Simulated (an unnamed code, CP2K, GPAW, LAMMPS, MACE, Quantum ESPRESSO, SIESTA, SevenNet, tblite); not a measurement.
# Running glassy 52SiO2-24B2O3-12Na2O-12CaO (mol %) (84 atoms) with GPAW

Aim: run glassy 52SiO2-24B2O3-12Na2O-12CaO (mol %) (84 atoms) in GPAW and see how near its forces come to a plane-wave reference.

Program: GPAW 26.7.0. Level of theory: the method is named at each step. Results are calculated unless marked as measured.

**1. Set-up**

The cell holds 84 atoms: 13 Si, 12 B, 6 Na, 3 Ca and 50 O. Cell: a = 9.907 Å, b = 9.907 Å, c = 9.907 Å, α = 90.0°, β = 90.0°, γ = 90.0°. 84 atoms (13 Si, 12 B, 6 Na, 3 Ca, 50 O) placed at random at 2.3 g/cm³, melted at 3000 K for 20 ps at fixed volume with the Buckingham and Coulomb pair potential of Guillot and Sator (Geochim. Cosmochim. Acta 71, 1249 (2007)) with the boron terms of Wang et al. (J. Non-Cryst. Solids 498, 294 (2018)). Quenched from 3000 K to 300 K at 50 K/ps and fixed volume, held 10 ps at zero pressure.

The yardstick, on the same geometry:

```
method                                           : Kohn-Sham DFT, PBE, PAW, plane waves (unnamed code); cutoff 420 eV, Γ point, fermi-dirac smearing of 0.05 eV; PAW set soft_2
r.m.s. force component                           : 1.154 eV/Å
longest force                                    : 5.225 eV/Å
pressure                                         : 1.028 GPa
gap (highest filled to lowest empty level) : 3.286 eV
SCF cycles                                       : 9
time                                             : 10 s on 4 threads of Arm Neoverse V2, shared host
CPU time                                         : 39 s
```

**2. PBE, LCAO dzp, h 0.18 Å**

Method: Kohn-Sham DFT, PBE, PAW, atomic orbitals (dzp).

Contents of run.py:

```python
import numpy as np
from ase.io import read
from gpaw import GPAW, FermiDirac

atoms = read("structure.xyz")
atoms.calc = GPAW(
    mode="lcao",
    basis="dzp",
    h=0.18,
    xc="PBE",
    kpts={"size": (1, 1, 1), "gamma": True},
    occupations=FermiDirac(0.05),
    maxiter=200,
    symmetry={"point_group": False},
    txt="gpaw.txt",
)
energy = atoms.get_potential_energy(force_consistent=True)
forces = atoms.get_forces()
print(f"energy {energy:.6f} eV")
print("forces (eV/A)")
for i, (a, f) in enumerate(zip(atoms, forces)):
    print(f"{i:4d} {a.symbol:2s} {f[0]:10.5f} {f[1]:10.5f} {f[2]:10.5f}")
print(f"Fermi level {atoms.calc.get_fermi_level():.4f} eV")
for k in range(len(atoms.calc.get_ibz_k_points())):
    for s in range(atoms.calc.get_number_of_spins()):
        e = atoms.calc.get_eigenvalues(kpt=k, spin=s)
        n = np.searchsorted(e, atoms.calc.get_fermi_level())
        print(f"k {k} spin {s} levels about the Fermi level:", np.round(e[max(n - 6, 0):n], 4).tolist(), "|", np.round(e[n:n + 6], 4).tolist())
```

Contents of structure.xyz:

```xyz
84
Lattice="9.90728 0.00000 0.00000 0.00000 9.90728 0.00000 0.00000 0.00000 9.90728" Properties=species:S:1:pos:R:3 pbc="T T T"
Si 9.04822 8.69156 5.13405
Si 2.81010 4.44758 0.42126
Si 7.61781 2.30988 7.82437
Si 7.49555 8.41564 9.84477
Si 9.52615 0.87580 2.98863
Si 0.79110 3.71741 4.12044
Si 2.61929 7.33991 6.99930
Si 5.02913 0.45554 7.58036
Si 5.51182 6.05731 4.23744
Si 0.97498 9.50663 0.38916
Si 4.68931 2.60185 1.70207
Si 7.55460 3.52491 0.79387
Si 8.12724 4.77471 5.87086
B 9.16116 9.89797 7.88897
B 3.20847 8.68353 9.55894
B 3.95083 2.69022 6.65829
B 4.42439 8.59011 5.48269
B 6.27983 5.80963 9.37169
B 0.31446 4.50454 1.48867
B 5.49161 0.20369 0.65239
B 3.56652 7.03457 1.54583
B 9.89569 7.02525 0.26869
B 3.75466 3.69106 4.37882
B 3.87731 5.16328 8.05680
B 9.79384 6.54178 7.38003
Na 1.71733 0.51577 5.91920
Na 1.28478 2.42768 8.66005
Na 0.95130 7.07736 2.80039
Na 2.21566 6.33382 4.32770
Na 8.17152 5.71016 2.63187
Na 2.71965 0.02853 3.06085
Ca 5.90771 8.77012 3.07770
Ca 6.31847 1.32609 4.68733
Ca 6.69009 7.33149 6.72625
O 3.41157 7.71292 2.71469
O 6.74815 5.27820 5.06539
O 3.73227 1.36532 7.07578
O 9.08577 7.17872 4.47343
O 3.86394 3.05233 3.04669
O 4.42023 2.83368 5.35251
O 9.51535 9.05416 6.69623
O 5.14227 7.43016 5.04231
O 3.97579 7.80327 0.40947
O 7.18139 4.94086 0.05934
O 8.69314 7.73679 0.79823
O 2.65376 5.20192 8.86474
O 1.09248 6.73655 6.73130
O 6.22643 3.20084 1.65719
O 5.03171 0.27522 9.23537
O 3.75298 6.18383 7.01416
O 3.99323 3.77081 7.52498
O 8.87861 1.38960 7.49476
O 4.27004 5.02973 4.30977
O 9.41925 4.15640 5.01368
O 3.15993 5.70313 1.42278
O 5.05380 8.91457 6.86931
[... 24 atom lines left out ...]
O 6.31966 1.41189 7.35536
O 0.47020 2.14770 3.67124
O 5.88116 6.37603 2.68636
O 0.10739 5.74533 0.80596
```

On the command line:

```console
OMP_NUM_THREADS=1 python run.py > output.txt
```

The log of the run:

```text
energy -584.904170 eV
forces (eV/A)
   0 Si   -0.71126   -2.29297    0.32593
   1 Si   -1.75080    3.15324   -0.00810
   2 Si   -0.02681   -2.20134    2.40514
   3 Si    3.50952   -2.17912   -2.95952
   4 Si   -2.67448    1.43938    1.81817
   5 Si    0.35178   -1.70069   -1.75613
   6 Si   -0.18842   -1.22959    2.28552
   7 Si   -0.19364   -0.07472    1.67489
   8 Si   -1.40657   -1.33219   -2.95040
   9 Si   -0.30763    0.30154   -1.51286
  10 Si   -0.08217    3.00527    1.26904
  11 Si   -0.10302    0.72221   -1.48369
  12 Si    1.55637   -0.29762   -1.29993
  13 B    -0.88294   -0.99079   -0.09398
  14 B    -0.30097   -2.94662   -0.06351
  15 B     1.62134    3.30816    0.73847
  16 B     0.22514    1.92779    0.27491
  17 B    -0.93646   -0.65683    0.22659
  18 B     0.66752    0.25497   -1.56158
  19 B     0.10316   -0.06634   -3.25641
  20 B    -0.54695    0.57170   -0.14921
  21 B    -0.28244   -0.15300   -1.33945
  22 B    -0.15087    0.51454   -0.66438
  23 B    -0.41391    0.14700   -0.00380
[...]
76 O     2.36648    1.12199    0.43420
  77 O    -0.30223    1.16936    0.28771
  78 O     0.24886    1.61571    1.18791
  79 O     3.51043    0.88220   -1.23262
  80 O    -0.26029    0.55988   -1.58901
  81 O     0.90153   -0.02766    0.13032
  82 O     1.35918    0.84937    0.81415
  83 O    -0.16011   -0.66916    1.47719
Fermi level 4.7239 eV
k 0 spin 0 levels about the Fermi level: [2.9161, 3.0286, 3.0746, 3.1809, 3.2766, 3.3953] | [6.6196, 7.5895, 7.6571, 7.9352, 8.0148, 8.2185]
```

gpaw.txt:

```text
Input parameters:
  mode=LCAO(),
  basis={'default': 'dzp'},
  h=0.18,
  kpts=MonkhorstPack(size=(1, 1, 1), gamma=True),
  maxiter=200,
  occupations=Occupations(name='fermi-dirac', width=0.05, fixmagmom=False),
  symmetry=Symmetry(point_group=False),
  xc=XC(name='PBE')
Unit cell  # Å
| periodic |        x |        y |        z |  lengths |    angles |
|----------|----------|----------|----------|----------|-----------|
|      yes | 9.907280 | 0.000000 | 0.000000 | 9.907280 | 90.000000 |
|      yes | 0.000000 | 9.907280 | 0.000000 | 9.907280 | 90.000000 |
|      yes | 0.000000 | 0.000000 | 9.907280 | 9.907280 | 90.000000 |
Number of symmetries: 1
Symmetry operations  # r_c * U_cc + t_c -> r_c
|   | kind |            matrix            |
|---|------|------------------------------|
| 0 |  E   |  1, 0, 0,  0, 1, 0,  0, 0, 1 |
BZ-sampling:
  Number of BZ points: 1
  Number of IBZ points: 1
  Monkhorst-Pack size: [1, 1, 1]
  Monkhorst-Pack shift: [0, 0, 0]
[... lines left out ...]
eigensolver:
density mixing:
  MSR1-Mixer
occupation numbers:
  Fermi-Dirac:
    width: 0.0500  # eV
FastPoissonSolver using
    Stencil: 6*3+1=19 point O(h^6) finite-difference Laplacian
xc functional:
  name: PBE with 2 nearest neighbor stencil
interpolation: tri-quintic # 5. degree polynomial
convergence criteria:
- Maximum [total energy] change in last 3 cyles: 0.0005 eV / valence electron
- Maximum integral of absolute [dens]ity change: 0.0001 electrons / valence electron
- Maximum integral of absolute [eigenst]ate change: 4e-08 eV^2 / valence electron
maximum number of iterations: 200
SCF iterations
|iter     |      energy | eigst |  dens |
|---------|-------------|-------|-------|
|iter:   1| -624.264392 |      c|       |
|iter:   2| -614.138707 |      c| -0.87 |
|iter:   3| -584.406865 |      c| -0.92 |
|iter:   4| -584.769429 |      c| -1.52 |
|iter:   5| -584.938329 |      c| -1.82 |
|iter:   6| -584.904888c|      c| -2.38 |
|iter:   7| -584.904346c|      c| -3.11 |
|iter:   8| -584.904184c|      c| -3.52 |
|iter:   9| -584.904170c|      c| -3.98 |
|iter:  10| -584.904170c|      c| -4.47c|
Converged in 10 steps
Energy contributions relative to reference atoms: (reference = -294643.235799)
Energy contributions:
  Kinetic:         606.153009
  Coulomb:        -541.726366
  Zero:              7.549994
  External:          0.000000
  Xc:             -656.880807
  Entropy:          -0.000000
  Spinorbit:         0.000000
  ----------------------------
  Free energy:    -584.904170
  Extrapolated:   -584.904170
dipole moment: (31.737818, 5.118742, -58.931231)  # |e|*Ang
Fermi level: 4.724
Eigenvalues  # (at kpt = [0.000, 0.000, 0.000])
| band index |      eig [eV] | occ [0-2] |
|------------|---------------|-----------|
|          0 |       -36.427 |     2.000 |
|        ... |               |           |
|        222 |         2.768 |     2.000 |
|        223 |         2.807 |     2.000 |
[...]
|        237 |         8.461 |     0.000 |
|        ... |               |           |
|        279 |        11.661 |     0.000 |
Gap: 3.224 eV
Transition (v -> c):
  (s=0, k=0, n=229, [0.00, 0.00, 0.00]) -> (s=0, k=0, n=230, [0.00, 0.00, 0.00])
No difference between direct/indirect transitions
```

Banners, paths, timers and routine set-up lines are dropped from the logs unmarked, and long logs keep their key lines alone; longer cuts are marked.

Compared with the plane-wave run:

```
r.m.s. force component                           : 1.271 eV/Å
r.m.s. difference of force components            : 294.4 meV/Å
longest difference of force vectors              : 1113 meV/Å
force difference over r.m.s. force               : 25.52 %
slope of forces against the reference's          : 1.074
correlation of force components                  : 0.9751
gap (highest filled to lowest empty level) : 3.224 eV
gap difference                                   : -0.0615 eV
```

This run lies far from the reference in forces at the same functional. Basis and potentials both differ; the latter hold 460 valence electrons against the reference's 472.

Length of the force difference by element (eV/Å):

```tsv
element	atoms	mean	most
B	12	0.15	0.28
Ca	3	0.16	0.22
Na	6	0.063	0.15
O	50	0.60	1.1
Si	13	0.23	0.47
```

Levels nearest the highest filled one (eV from it): -0.48, -0.37, -0.32, -0.21, -0.12, 0.00, 3.22, 4.19, 4.26, 4.54, 4.62, 4.82.

A closer look about O36, which has 4 bonded neighbours where the commonest count for O is 3: 11 atoms, nearest first, numbered in the order of the input, with positions taken from that point.

```tsv
atom	x	y	z	distance (Å)	bonds	Fx	Fy	Fz (eV/Å)
O36	0.00	0.00	0.00	0.00	4	1.92	-0.35	1.46
Si13	1.38	-0.50	0.81	1.67	4	1.56	-0.30	-1.30
Si9	-1.24	0.78	-0.83	1.68	4	-1.41	-1.33	-2.95
O53	-2.48	-0.25	-0.76	2.60	3	-0.84	0.06	0.50
Ca34	-0.06	2.05	1.66	2.64	6	0.49	1.23	0.63
O67	0.93	-1.74	1.78	2.66	2	-0.69	1.94	-1.26
O42	-1.61	2.15	-0.02	2.69	4	1.66	-0.60	-0.15
O64	1.92	0.66	1.82	2.73	3	-1.35	-0.11	-0.18
O83	-0.87	1.10	-2.38	2.76	3	1.36	0.85	0.81
Na30	1.42	0.43	-2.43	2.85	8	-0.18	0.77	0.04
O54	2.67	-1.12	-0.05	2.90	2	-1.81	0.60	1.48
```

Atoms are counted from 1 here, from 0 in the log.

Forces lie 26 % from the reference's.

The difference per atom is largest on O (0.60 eV/Å on average, against 0.23 on Si).

**3. PBE, LCAO sz(dzp), h 0.18 Å**

Method: Kohn-Sham DFT, PBE, PAW, atomic orbitals (sz(dzp)).

run.py: that of step 2 with these lines changed.

```diff
@@ -7,3 +7,3 @@
     mode="lcao",
-    basis="dzp",
+    basis="sz(dzp)",
     h=0.18,
```

structure.xyz is that of step 2.

The log of the run:

```text
energy -475.799435 eV
forces (eV/A)
   0 Si    1.42561   -2.26096    0.94277
   1 Si   -1.52857    2.91308    0.15360
   2 Si   -0.81839   -1.41208    2.32210
   3 Si    2.99375   -2.10101   -2.91127
   4 Si   -1.37067    2.13430    0.93879
   5 Si   -0.24345   -2.45134   -1.10026
   6 Si   -1.10419   -1.24704    2.59473
   7 Si   -0.20231   -0.17168    2.03774
   8 Si   -1.57954   -2.24563   -1.57860
   9 Si   -1.51255    2.48304   -1.32480
  10 Si    0.01263    2.58894    1.54054
  11 Si    0.11485   -0.19949   -0.74440
[...]
79 O     4.56037    0.60769   -1.09537
  80 O    -0.27318    0.67818   -2.22469
  81 O     1.29990   -0.46475    0.34160
  82 O     2.32262    1.69139   -2.12964
  83 O    -0.20812   -0.65352    1.52042
Fermi level 5.7940 eV
k 0 spin 0 levels about the Fermi level: [3.6886, 3.7699, 3.8472, 3.9159, 4.0486, 4.246] | [7.1348, 7.9268, 8.2986, 8.6163, 8.761, 8.8776]
```

gpaw.txt:

```text
Input parameters:
  mode=LCAO(),
  basis={'default': 'sz(dzp)'},
  h=0.18,
  kpts=MonkhorstPack(size=(1, 1, 1), gamma=True),
  maxiter=200,
  occupations=Occupations(name='fermi-dirac', width=0.05, fixmagmom=False),
  symmetry=Symmetry(point_group=False),
  xc=XC(name='PBE')
[... lines left out ...]
  Fermi-Dirac:
[... lines left out ...]
convergence criteria:
- Maximum [total energy] change in last 3 cyles: 0.0005 eV / valence electron
[... lines left out ...]
Converged in 10 steps
[... lines left out ...]
  Free energy:    -475.799435
[... lines left out ...]
Fermi level: 5.794
[... lines left out ...]
|          0 |       -35.496 |     2.000 |
|        ... |               |           |
|        222 |         3.566 |     2.000 |
|        223 |         3.628 |     2.000 |
[...]
|        237 |         9.081 |     0.000 |
|        ... |               |           |
|        279 |        12.855 |     0.000 |
Gap: 2.889 eV
Transition (v -> c):
  (s=0, k=0, n=229, [0.00, 0.00, 0.00]) -> (s=0, k=0, n=230, [0.00, 0.00, 0.00])
No difference between direct/indirect transitions
```

Against the reference:

```
r.m.s. force component                           : 1.651 eV/Å
r.m.s. difference of force components            : 1057 meV/Å
longest difference of force vectors              : 4482 meV/Å
force difference over r.m.s. force               : 91.63 %
slope of forces against the reference's          : 1.105
correlation of force components                  : 0.7717
gap (highest filled to lowest empty level) : 2.889 eV
gap difference                                   : -0.397 eV
```

This is a coarse setting, run to see what it loses.

Against the first run (26 %), the force difference from the reference is 92 %, with 381 basis functions against 1164: the smaller basis costs accuracy.

**4. PBE, LCAO dzp, h 0.18 Å, other mixer settings**

Method: Kohn-Sham DFT, PBE, PAW, atomic orbitals (dzp).

run.py: that of step 3 with these lines changed.

```diff
@@ -2,3 +2,4 @@
 from ase.io import read
-from gpaw import GPAW, FermiDirac
+from gpaw import GPAW, FermiDirac, Mixer
+from ase.parallel import parprint as print
 
@@ -7,3 +8,3 @@
     mode="lcao",
-    basis="sz(dzp)",
+    basis="dzp",
     h=0.18,
@@ -12,2 +13,3 @@
     occupations=FermiDirac(0.05),
+    mixer=Mixer(0.1, 5, 50),
     maxiter=200,
```

structure.xyz is that of step 3.

On the command line:

```console
OMP_NUM_THREADS=1 mpirun -np 2 gpaw python run.py > output.txt
```

The log of the run:

```text
energy -584.904169 eV
forces (eV/A)
   0 Si   -0.71023   -2.29277    0.32570
   1 Si   -1.75036    3.15309   -0.00763
   2 Si   -0.02766   -2.20057    2.40418
   3 Si    3.50886   -2.17931   -2.95912
   4 Si   -2.67346    1.43896    1.81831
   5 Si    0.35105   -1.70025   -1.75497
   6 Si   -0.18920   -1.22991    2.28572
   7 Si   -0.19262   -0.07405    1.67439
   8 Si   -1.40581   -1.33153   -2.94877
   9 Si   -0.30768    0.30163   -1.51269
  10 Si   -0.08170    3.00480    1.26973
  11 Si   -0.10308    0.72148   -1.48283
  12 Si    1.55550   -0.29773   -1.30072
  13 B    -0.88323   -0.99094   -0.09435
  14 B    -0.30149   -2.94678   -0.06386
  15 B     1.62071    3.30670    0.73842
  16 B     0.22705    1.92614    0.27552
  17 B    -0.93573   -0.65585    0.22686
  18 B     0.66726    0.25469   -1.56103
  19 B     0.10242   -0.06733   -3.25507
  20 B    -0.54634    0.57072   -0.15034
  21 B    -0.28239   -0.15257   -1.33905
  22 B    -0.15236    0.51499   -0.66532
  23 B    -0.41328    0.14713   -0.00405
[...]
76 O     2.36606    1.12192    0.43356
  77 O    -0.30262    1.17081    0.28603
  78 O     0.24858    1.61581    1.19052
  79 O     3.50960    0.88161   -1.23271
  80 O    -0.26062    0.55990   -1.59104
  81 O     0.90083   -0.02803    0.12971
  82 O     1.35990    0.85096    0.81263
  83 O    -0.16019   -0.66888    1.47818
Fermi level 4.6742 eV
k 0 spin 0 levels about the Fermi level: [2.9162, 3.029, 3.0746, 3.1809, 3.2766, 3.3957] | [6.6195, 7.5893, 7.657, 7.9353, 8.0147, 8.2186]
```

gpaw.txt:

```text
Input parameters:
  mode=LCAO(),
  basis={'default': 'dzp'},
  h=0.18,
  kpts=MonkhorstPack(size=(1, 1, 1), gamma=True),
  maxiter=200,
  mixer=Pulay(name='pulay', nmaxold=5, beta=0.1, weight=50, sigma=0.015, g_ss=None),
  occupations=Occupations(name='fermi-dirac', width=0.05, fixmagmom=False),
  symmetry=Symmetry(point_group=False),
  xc=XC(name='PBE')
Unit cell  # Å
[... lines left out ...]
  Fermi-Dirac:
[... lines left out ...]
convergence criteria:
- Maximum [total energy] change in last 3 cyles: 0.0005 eV / valence electron
[... lines left out ...]
Converged in 13 steps
[... lines left out ...]
  Coulomb:        -542.079877
  Zero:              7.613989
  External:          0.000000
  Xc:             -656.883611
  Entropy:          -0.000000
  Spinorbit:         0.000000
  ----------------------------
  Free energy:    -584.904169
  Extrapolated:   -584.904169
dipole moment: (31.737903, 5.118273, -58.930739)  # |e|*Ang
Fermi level: 4.674
Eigenvalues  # (at kpt = [0.000, 0.000, 0.000])
| band index |      eig [eV] | occ [0-2] |
|------------|---------------|-----------|
|          0 |       -36.427 |     2.000 |
|        ... |               |           |
|        222 |         2.768 |     2.000 |
|        223 |         2.807 |     2.000 |
[...]
|        237 |         8.461 |     0.000 |
|        ... |               |           |
|        279 |        11.661 |     0.000 |
Gap: 3.224 eV
Transition (v -> c):
  (s=0, k=0, n=229, [0.00, 0.00, 0.00]) -> (s=0, k=0, n=230, [0.00, 0.00, 0.00])
No difference between direct/indirect transitions
```

Against the reference:

```
r.m.s. force component                           : 1.271 eV/Å
r.m.s. difference of force components            : 294.8 meV/Å
longest difference of force vectors              : 1114 meV/Å
force difference over r.m.s. force               : 25.56 %
slope of forces against the reference's          : 1.074
correlation of force components                  : 0.975
gap (highest filled to lowest empty level) : 3.224 eV
gap difference                                   : -0.062 eV
energy less the same-level run's                 : 0 meV/atom
r.m.s. force difference from the same-level run  : 1.001 meV/Å
```

This run lies far from the reference in forces at the same functional. Basis and potentials both differ; the latter hold 460 valence electrons against the reference's 472.

Against the first run (26 %), the force difference from the reference is 26 %: another solver or mixer reaches the same state.

The difference per atom is largest on O (0.60 eV/Å on average, against 0.23 on Si).

(Continued in part 2 of 2.)

[Also dropped from logs without a mark: logging warnings of Python, and SIESTA's first energy breakdown and zero terms.]

[Logs are printed without paths, hosts, clocks, repeated set-up lines and the standing remarks that a program may print on its own settings, such as how far it seeks lower states.]

[Hosts, paths, dates, database ids (printed as entryN), source tags and the programs' standing remarks are cut or masked in the printed files.]

[This study's Quantum ESPRESSO runs used version 7.5.]
